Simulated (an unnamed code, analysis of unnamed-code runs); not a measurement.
**SiO2 (P3_121): F_O, q = +1**

Aim: the structure, spin and electronic states of F_O in SiO2 (P3_121) with charge +1. The model is a cell of 72 host atoms with 1 O taken out and 1 F put in.

Main program and level: unnamed code; plane-wave PAW DFT, PBE; relaxation and single points of a defect supercell at fixed charge in a uniform background.

## 1. The starting structure

The cell holds 72 atoms: 24 Si, 47 O and 1 F. Its edges and angles: a = 10.042 Å, b = 10.042 Å, c = 11.019 Å, α = 90.0°, β = 90.0°, γ = 120.0°. It derives from SiO2 (space group P3_121). Nearest the centre at fractional (0.293, 0.421, 0.564): F14 at 0.00 Å, Si10 at 1.63 Å, Si30 at 1.63 Å, O9 at 2.63 Å, O35 at 2.65 Å, O34 at 2.65 Å, O16 at 2.65 Å, O4 at 2.68 Å. The cell carries charge +1.

Coordinates:

```xyz
72
Lattice="10.0416 0.0000 0.0000 -5.0208 8.6963 0.0000 0.0000 0.0000 11.0185" Properties=species:S:1:pos:R:3 pbc="T T T"
Si    1.3143    2.2764    0.0000
Si   -1.1961    2.0718    3.6728
Si    2.3923    0.0000    1.8364
O     0.2443    1.8021    4.3769
O     0.8276    3.6586    0.7041
O    -1.0719    3.2356    2.5405
O     1.4385    1.1126    1.1323
O     3.3380    0.6895    2.9687
O     2.7547    2.5461    4.8051
Si    1.3143    2.2764    5.5093
Si   -1.1961    2.0718    9.1821
Si    2.3923    0.0000    7.3457
O     0.2443    1.8021    9.8862
F     0.8276    3.6586    6.2134
O    -1.0719    3.2356    8.0498
O     1.4385    1.1126    6.6416
O     3.3380    0.6895    8.4780
O     2.7547    2.5461   10.3144
Si   -1.1961    6.6245    0.0000
Si   -3.7065    6.4199    3.6728
Si   -0.1181    4.3481    1.8364
O    -2.2661    6.1502    4.3769
O    -1.6828    8.0068    0.7041
O    -3.5823    7.5837    2.5405
O    -1.0719    5.4607    1.1323
O     0.8276    5.0376    2.9687
O     0.2443    6.8942    4.8051
Si   -1.1961    6.6245    5.5093
Si   -3.7065    6.4199    9.1821
Si   -0.1181    4.3481    7.3457
O    -2.2661    6.1502    9.8862
O    -1.6828    8.0068    6.2134
O    -3.5823    7.5837    8.0498
O    -1.0719    5.4607    6.6416
O     0.8276    5.0376    8.4780
O     0.2443    6.8942   10.3144
Si    6.3351    2.2764    0.0000
Si    3.8247    2.0718    3.6728
Si    7.4131    0.0000    1.8364
O     5.2651    1.8021    4.3769
O     5.8484    3.6586    0.7041
O     3.9489    3.2356    2.5405
O     6.4593    1.1126    1.1323
O     8.3588    0.6895    2.9687
O     7.7755    2.5461    4.8051
Si    6.3351    2.2764    5.5093
Si    3.8247    2.0718    9.1821
Si    7.4131    0.0000    7.3457
O     5.2651    1.8021    9.8862
O     5.8484    3.6586    6.2134
O     3.9489    3.2356    8.0498
O     6.4593    1.1126    6.6416
O     8.3588    0.6895    8.4780
O     7.7755    2.5461   10.3144
Si    3.8247    6.6245    0.0000
Si    1.3143    6.4199    3.6728
Si    4.9027    4.3481    1.8364
O     2.7547    6.1502    4.3769
O     3.3380    8.0068    0.7041
O     1.4385    7.5837    2.5405
O     3.9489    5.4607    1.1323
O     5.8484    5.0376    2.9687
O     5.2651    6.8942    4.8051
Si    3.8247    6.6245    5.5093
Si    1.3143    6.4199    9.1821
Si    4.9027    4.3481    7.3457
O     2.7547    6.1502    9.8862
O     3.3380    8.0068    6.2134
O     1.4385    7.5837    8.0498
O     3.9489    5.4607    6.6416
O     5.8484    5.0376    8.4780
O     5.2651    6.8942   10.3144
```

The host's dielectric constants go in as inputs: (2.49, 2.49, 2.52) for the electrons alone, (4.64, 4.64, 4.86) with the ions, computed on the host (DFPT, PBEsol, on the r2SCAN cell), and a cell off the functional's own equilibrium shifts the ionic part.

The cell's shortest repeat is 10.0 Å.

## 2. Relaxation, PBE

Each atom starts 0.05 Å or so off its site in a random direction. Forces are taken at the zone centre alone. The cell holds 1 electron fewer than the neutral one, with a uniform background that keeps it neutral on the whole.

The input, qp1.relax_smeared/input.yaml:

```yaml
crystal:
  lattice:
    - [5.02080606, 0.0, 0.0]
    - [-2.51040303, 4.34814559, 0.0]
    - [0.0, 0.0, 5.50925012]
  atoms:
    - { symbol: Si, position: [0.52352922, 0.52352922, 0.0] }
    - { symbol: Si, position: [0.0, 0.47647078, 0.66666667] }
    - { symbol: Si, position: [0.47647078, 0.0, 0.33333333] }
    - { symbol: O, position: [0.2558748, 0.41444797, 0.79447018] }
    - { symbol: O, position: [0.58555203, 0.84142683, 0.12780351] }
    - { symbol: O, position: [0.15857317, 0.7441252, 0.46113685] }
    - { symbol: O, position: [0.41444797, 0.2558748, 0.20552982] }
    - { symbol: O, position: [0.7441252, 0.15857317, 0.53886315] }
    - { symbol: O, position: [0.84142683, 0.58555203, 0.87219649] }
  supercell: [2, 2, 2]
  defects: [{ substitution: { at: 13, symbol: F } }]
total_charge: 1
basis:
  ecutwfc: 420
  xc_grid: 2
hamiltonian:
  xc: pbe
  pseudopotentials: { kind: paw, paw: { folder: soft_1 } }
kpoints:
  mp_grid: { grid: [1, 1, 1] }
scf:
  occupations: { method: fermi_dirac, width: 0.01 }
  max_iter: 80
output:
  forces: true
  charged_corrections: { epsilon: [2.49, 2.49, 2.52], static_epsilon: [4.64, 4.64, 4.86] }
relax:
  f_tol: 0.01
  max_steps: 80
  random_displacement: { amplitude: 0.05, seed: 3008 }
checkpoint:
  write: "../qp1.relax_smeared.run"
  compress: false
  write_wavefunctions: true
  write_every: 100000
```

Command:

```sh
> dft run input.yaml --threads 4 --pin off --max-ram 7536MiB --backend cpu --events-out ev --progress --plain --runs-dir out
```

Numbers of over 12 decimals in the logs are rounded to 6 here.

Output:

```text
[... repeated set-up lines and file paths are left out, and long positions are rounded to six places ...]
Engine: dft, aarch64-unknown-linux-gnu
Pseudopotentials: kind: paw
Pseudopotential: Si, paw, valence charge 4, recommended cutoff 420 eV (normal), soft_1/Si.paw
Pseudopotential: O, paw, valence charge 6, recommended cutoff 420 eV (normal), soft_1/O.paw
Pseudopotential: F, paw, valence charge 7, recommended cutoff 420 eV (normal), soft_1/F.paw
Functional definition: PBE
  parameter kappa = 0.804
  parameter beta = 0.066725
  exchange = pbe_x(kappa = kappa, mu = beta*pi^2/3)
  correlation = pbe_c(beta = beta)
Crystal: 72 atoms, lattice volume = 962.188 Å³
Basis set: ecut = 420 eV, 18793 PW (Γ), exchange–correlation on 144×144×150 points (8 copies of the dense FFT grid, shifted against one another)
Bands: 264, of which v1, the nominal top of the filled ones, is band 192 counted from 1 (191 counted from 0)
Symmetry: 1 space group operations
k-points: 1
Non-local potential: Si, projectors of the file, l = 0: 2, l = 1: 2, l = 2: 1
Non-local potential: O, projectors of the file, l = 0: 2, l = 1: 2, l = 2: 1
Non-local potential: F, projectors of the file, l = 0: 2, l = 1: 2, l = 2: 1
PAW form: soft (Blöchl's): semilocal exchange-correlation on the pseudo side does not see the compensation charge
PAW one-centre angular grid: Si, 110 points (default); XC on 64 Gauss nodes
PAW one-centre angular grid: O, 110 points (default); XC on 64 Gauss nodes
PAW one-centre angular grid: F, 110 points (default); XC on 64 Gauss nodes
Initial density: superposition of atomic densities (chi_scale 0.1, normalization cell, long waves kept (reshape's long-wave potential 0.35 eV rms))
Initial wavefunctions: pseudopotential atomic-orbital guess
Functional: x = pbe(κ = 0.804, μ = 0.219515), c = pbe(β = 0.066725)
SCF iter   1: F=—  HF=-42869.171727 eV  |F-HF|=—  |Δ(HF+E_count)|=         —  Δρ=1.38e-1  dr2=1.72e2  ethr=3.10e-3  ⟨swp⟩=7.0  Hψ=1168  notcnv=0  defer=34
preconditioner: auto → Resta (q_TF=auto, 2.341 Å⁻¹)  ε∞=2.7  [insulator: Δε(μ)=4.555 eV  Ē_g=17.866 eV  σ=0.010 eV  W_gap=1.00  n_scr=212 (ndim 8)  ℏωp=23.5 eV  f_vac=0.015  D(μ)=0.00/eV (n_scr^D=0)  ε∞_Penn≈2.7]
SCF iter   2: F=—  HF=-42821.012015 eV  |F-HF|=—  |Δ(HF+E_count)|=    4.82e1  Δρ=4.66e-2  dr2=1.02e1  ethr=3.10e-3  ⟨swp⟩=4.0  Hψ=642  notcnv=0  defer=66
SCF iter   3: F=—  HF=-42819.655098 eV  |F-HF|=—  |Δ(HF+E_count)|=    1.36e0  Δρ=2.24e-2  dr2=3.28e0  ethr=2.66e-3  ⟨swp⟩=3.0  Hψ=507  notcnv=0  defer=66
SCF iter   4: F=—  HF=-42819.471853 eV  |F-HF|=—  |Δ(HF+E_count)|=   1.83e-1  Δρ=6.80e-3  dr2=2.73e-1  ethr=8.54e-4  ⟨swp⟩=6.0  Hψ=468  notcnv=0  defer=66
SCF iter   5: F=—  HF=-42819.425044 eV  |F-HF|=—  |Δ(HF+E_count)|=   4.68e-2  Δρ=1.56e-3  dr2=1.92e-2  ethr=7.11e-5  ⟨swp⟩=4.0  Hψ=510  notcnv=0  defer=66
SCF iter   6: F=—  HF=-42819.445436 eV  |F-HF|=—  |Δ(HF+E_count)|=   2.04e-2  Δρ=6.32e-4  dr2=2.86e-3  ethr=5.01e-6  ⟨swp⟩=4.0  Hψ=406  notcnv=0  defer=66
SCF iter   7: F=—  HF=-42819.445884 eV  |F-HF|=—  |Δ(HF+E_count)|=   4.48e-4  Δρ=1.91e-4  dr2=3.19e-4  ethr=7.44e-7  ⟨swp⟩=4.0  Hψ=400  notcnv=0  defer=66
SCF iter   8: F=—  HF=-42819.445517 eV  |F-HF|=—  |Δ(HF+E_count)|=   3.67e-4  Δρ=4.00e-5  dr2=1.52e-5  ethr=8.30e-8  ⟨swp⟩=2.0  Hψ=462  notcnv=0  defer=66
SCF iter   9: F=—  HF=-42819.445554 eV  |F-HF|=—  |Δ(HF+E_count)|=   3.70e-5  Δρ=2.51e-5  dr2=4.36e-6  ethr=6.51e-10  ⟨swp⟩=5.0  Hψ=981  notcnv=0
SCF iter  10: F=-42819.445555 eV  HF=-42819.445555 eV  |F-HF|=3.57e-7  |Δ(HF+E_count)|=   9.62e-7  Δρ=6.14e-6  dr2=3.09e-7  ethr=6.51e-10  ⟨swp⟩=5.0  Hψ=876  notcnv=0
SCF 1 converged in 10 iterations: F = -42819.445555 eV  dr2 = 3.09e-7
  greatest PAW one-centre occupation: 0.929 electrons in one spin orbital (limit 2), on the F atom at site 13 (counted from 0), in its partial waves of l = 0
relax step   1: F+E_penalty+E_count = -42819.44555542 eV  Δ(F+E_penalty+E_count) = +0.000e0 eV  max|allowed force component| = 4.307e0 eV/Å  Δτ_max = 0.0000 Å  (10 SCF iters, dr2 threshold 2.50e-6 eV, accepted)
[... the SCF cycles and remarks between the steps are left out from here to the last step ...]
relax step   2: F+E_penalty+E_count = -42821.03183687 eV  Δ(F+E_penalty+E_count) = -1.586e0 eV  max|allowed force component| = 3.061e0 eV/Å  Δτ_max = 0.0446 Å  (5 SCF iters, dr2 threshold 1.00e-4 eV, accepted)
relax step   3: F+E_penalty+E_count = -42822.33582114 eV  Δ(F+E_penalty+E_count) = -1.304e0 eV  max|allowed force component| = 6.505e-1 eV/Å  Δτ_max = 0.2000 Å  (6 SCF iters, dr2 threshold 1.00e-4 eV, accepted)
relax step   4: F+E_penalty+E_count = -42822.41666470 eV  Δ(F+E_penalty+E_count) = -8.084e-2 eV  max|allowed force component| = 2.602e-1 eV/Å  Δτ_max = 0.1446 Å  (6 SCF iters, dr2 threshold 2.64e-5 eV, accepted)
relax step   5: F+E_penalty+E_count = -42822.42701959 eV  Δ(F+E_penalty+E_count) = -1.035e-2 eV  max|allowed force component| = 5.854e-2 eV/Å  Δτ_max = 0.0420 Å  (6 SCF iters, dr2 threshold 4.23e-6 eV, accepted)
relax step   6: F+E_penalty+E_count = -42822.42771527 eV  Δ(F+E_penalty+E_count) = -6.957e-4 eV  max|allowed force component| = 1.632e-2 eV/Å  Δτ_max = 0.0078 Å  (6 SCF iters, dr2 threshold 2.14e-7 eV, accepted)
SCF iter   1: F=—  HF=-42822.428502 eV  |F-HF|=—  |Δ(HF+E_count)|=         —  Δρ=2.47e-4  dr2=3.88e-4  ethr=1.05e-6  ⟨swp⟩=5.0  Hψ=734  notcnv=0  defer=65
SCF iter   2: F=—  HF=-42822.428402 eV  |F-HF|=—  |Δ(HF+E_count)|=   9.99e-5  Δρ=1.31e-4  dr2=1.12e-4  ethr=1.01e-7  ⟨swp⟩=3.0  Hψ=449  notcnv=0  defer=65
SCF iter   3: F=—  HF=-42822.428389 eV  |F-HF|=—  |Δ(HF+E_count)|=   1.40e-5  Δρ=3.92e-5  dr2=9.67e-6  ethr=2.90e-8  ⟨swp⟩=2.0  Hψ=355  notcnv=0  defer=65
SCF iter   4: F=—  HF=-42822.427793 eV  |F-HF|=—  |Δ(HF+E_count)|=   5.96e-4  Δρ=1.13e-5  dr2=6.23e-7  ethr=2.52e-9  ⟨swp⟩=2.0  Hψ=387  notcnv=0  defer=65
SCF iter   5: F=-42822.427793 eV  HF=-42822.427793 eV  |F-HF|=8.75e-9  |Δ(HF+E_count)|=   2.46e-7  Δρ=2.91e-6  dr2=7.82e-8  ethr=2.60e-11  ⟨swp⟩=5.0  Hψ=965  notcnv=0
SCF 7 converged in 5 iterations: F = -42822.427793 eV  dr2 = 7.82e-8
relax step   7: F+E_penalty+E_count = -42822.42779281 eV  Δ(F+E_penalty+E_count) = -7.754e-5 eV  max|allowed force component| = 3.468e-3 eV/Å  Δτ_max = 0.0029 Å  (5 SCF iters, accepted)
NSCF: frozen V_eff on 1 k-points
the band table was solved once a step of the walk had ended and its energy, with any forces and stress, was formed, with the checks that follow a solve (1268 applications of the Hamiltonian). They found nothing against the state; [...]
SCF converged after 5 iterations
Free energy (F): -42822.427793 eV
Harris-Foulkes:  -42822.427793 eV  (|F-HF|=8.75e-9)
Internal energy: -42822.427793 eV  (E = F + TS)
E sigma→0 (E₀):  -42822.427793 eV
Fermi energy:    4.718012 eV
--- Per-component energies (eV) ---
  E_band       = -1876.264013
  E_kinetic    = 9318.825941
  E_local      = -24496.857372  (includes V_loc(G=0)·N_el)
  E_nonlocal   = 3064.664026
  E_hartree    = 9005.278453
  E_xc         = -4810.739356
  E_vxc        = -5558.209730  (∫ρ·V_xc dr)
  E_paw        = -20183.478639  (= ΣΔE_a)
  E_vpaw       = -2215.281387  (= ΣTr[D̂ρ^β])
  E_aug_tail   = 0.039968  (compensation charges beyond the density's cutoff)
  E_ewald      = -14720.160815
  E_smearing   = -0.000000  (= −TS)
  E_closure    = -0.000000  (closes the sum)
  E_deformation_potential = 11.183954  (in the stress; not in F)
  Σ components = -42822.427793   (vs F -42822.427793, Δ=0.00e0)
--- Forces (eV/Å), atoms counted from 1 ---
  atom   1  Si     0.00073516    -0.00011485     0.00059866
  atom   2  Si     0.00111822    -0.00147038     0.00094468
  [... 1 atom left out ...]
  atom   4  O     -0.00106717     0.00105281    -0.00015750
  [... 4 atoms left out ...]
  atom   9  O      0.00111011    -0.00046862     0.00010492
  atom  10  Si    -0.00153926     0.00013592    -0.00009923
  [... 3 atoms left out ...]
  atom  14  F      0.00017649    -0.00063310     0.00346784
  atom  15  O      0.00033436    -0.00047028    -0.00021874
  atom  16  O      0.00086994    -0.00090311     0.00093249
  [... 9 atoms left out ...]
  atom  26  O     -0.00042635     0.00010875    -0.00144197
  [... 3 atoms left out ...]
  atom  30  Si     0.00066709    -0.00038340    -0.00162931
  [... 3 atoms left out ...]
  atom  34  O     -0.00022973    -0.00057557    -0.00013099
  atom  35  O      0.00018364     0.00012453     0.00051438
  [... 37 atoms left out ...]
  max |Σ_I F_I| component: 5.32e-5 eV/Å
--- Charged-cell corrections in eV (Makov–Payne, q = +1.000 e, ε = [4.640, 4.640, 4.860]) ---
  F (periodic)     = -42822.427793  (uncorrected; the corrections below are reported, never added to it)
  E_corr1          = +0.439665  (monopole, q²α_M/2ε̄L, of the cell on which ε is isotropic)
  F Makov-Payne    = -42821.988127  (F + E_corr1; no measured alignment; for a localised charge, not one spread in a band: unchecked)
  no potential alignment in this run, which stands beside a crystal: run the host's input off dft write-host-input, and read the two finished runs by dft place-levels (neither reads a slab, a wire or a sheet, whose cell leaves a vacuum)
--- Band table (eV) ---
  k-point 0: bands = ["-23.0598", "-17.2814", "-17.1513", "-16.8876", [... 256 left out ...] "13.4943", "13.5341", "13.5961", "13.5968"]
--- Relaxed structure (7 steps of the walk, 7 accepted, 0 SCFs on fresh bases) ---
  F+E_penalty+E_count = -42822.42779281 eV   max|allowed force component| = 3.468e-3 eV/Å
  atoms:
    - { symbol: Si, position: [0.262642, 0.262916, 0.001462] }
    - { symbol: Si, position: [-0.005174, 0.241777, 0.332258] }
    [... 1 atom left out ...]
    - { symbol: O, position: [0.123113, 0.214307, 0.403592] }
    [... 4 atoms left out ...]
    - { symbol: O, position: [0.419526, 0.295339, 0.432666] }
    - { symbol: Si, position: [0.257746, 0.245111, 0.494566] }
    [... 3 atoms left out ...]
    - { symbol: F, position: [0.297530, 0.416093, 0.570595] }
    - { symbol: O, position: [0.079038, 0.364762, 0.727068] }
    - { symbol: O, position: [0.208582, 0.126187, 0.604262] }
    [... 9 atoms left out ...]
    - { symbol: O, position: [0.371100, 0.579355, 0.270751] }
    [... 3 atoms left out ...]
    - { symbol: Si, position: [0.233336, 0.506934, 0.677511] }
    [... 3 atoms left out ...]
    - { symbol: O, position: [0.207003, 0.619865, 0.593268] }
    - { symbol: O, position: [0.374062, 0.580851, 0.769913] }
    [... 37 atoms left out ...]
```

Wall time 37 s (4 threads of Arm Neoverse V2, shared host); peak memory 1.1 GiB; 2.3 min of CPU time.

Step by step:

| step | energy less that of the first step (eV) | largest force component (eV/Å) |
| --- | --- | --- |
| 1 | 0.0000 | 4.3066 |
| 2 | -1.5863 | 3.0614 |
| 3 | -2.8903 | 0.6505 |
| 4 | -2.9711 | 0.2602 |
| 5 | -2.9815 | 0.0585 |
| 6 | -2.9822 | 0.0163 |
| 7 | -2.9822 | 0.0035 |

The atoms that moved most (Å, from the sites as typed, ahead of the random displacement, the mean shift of all atoms taken out):

| atom | dx | dy | dz | length |
| --- | --- | --- | --- | --- |
| Si10 | 0.048 | -0.147 | -0.062 | 0.167 |
| Si30 | -0.079 | 0.058 | 0.117 | 0.153 |
| O34 | 0.043 | -0.072 | -0.107 | 0.136 |
| O4 | -0.079 | 0.060 | 0.068 | 0.120 |
| F14 | 0.076 | -0.042 | 0.071 | 0.112 |
| O15 | 0.039 | -0.066 | -0.041 | 0.086 |
| Si2 | -0.065 | 0.029 | -0.014 | 0.073 |
| O45 | -0.053 | 0.042 | -0.020 | 0.070 |

The largest force component ends at 0.0035 eV/Å, within the tolerance of 0.01 eV/Å. The energy fell by 2.98 eV, counted from the randomly displaced start.

Neighbours of F14 at the end:

| atom | distance (Å) |
| --- | --- |
| Si10 | 1.767 |
| Si30 | 1.795 |
| O9 | 2.601 |
| O16 | 2.610 |
| O35 | 2.623 |
| O15 | 2.631 |
| O34 | 2.634 |
| O4 | 2.648 |

(Continued in part 2 of 2.)

[Logs are printed without paths, hosts, clocks, repeated set-up lines and the standing remarks that a program may print on its own settings, such as how far it seeks lower states.]

[Hosts, paths, dates, database ids (printed as entryN), source tags and the programs' standing remarks are cut or masked in the printed files.]

[A defect's name tells the site on which it was built; relaxed atoms can leave that site.]

[For some hosts the program warned that the k-mesh of the response run may be too coarse for force constants and the static dielectric constant; such warnings are not shown here.]
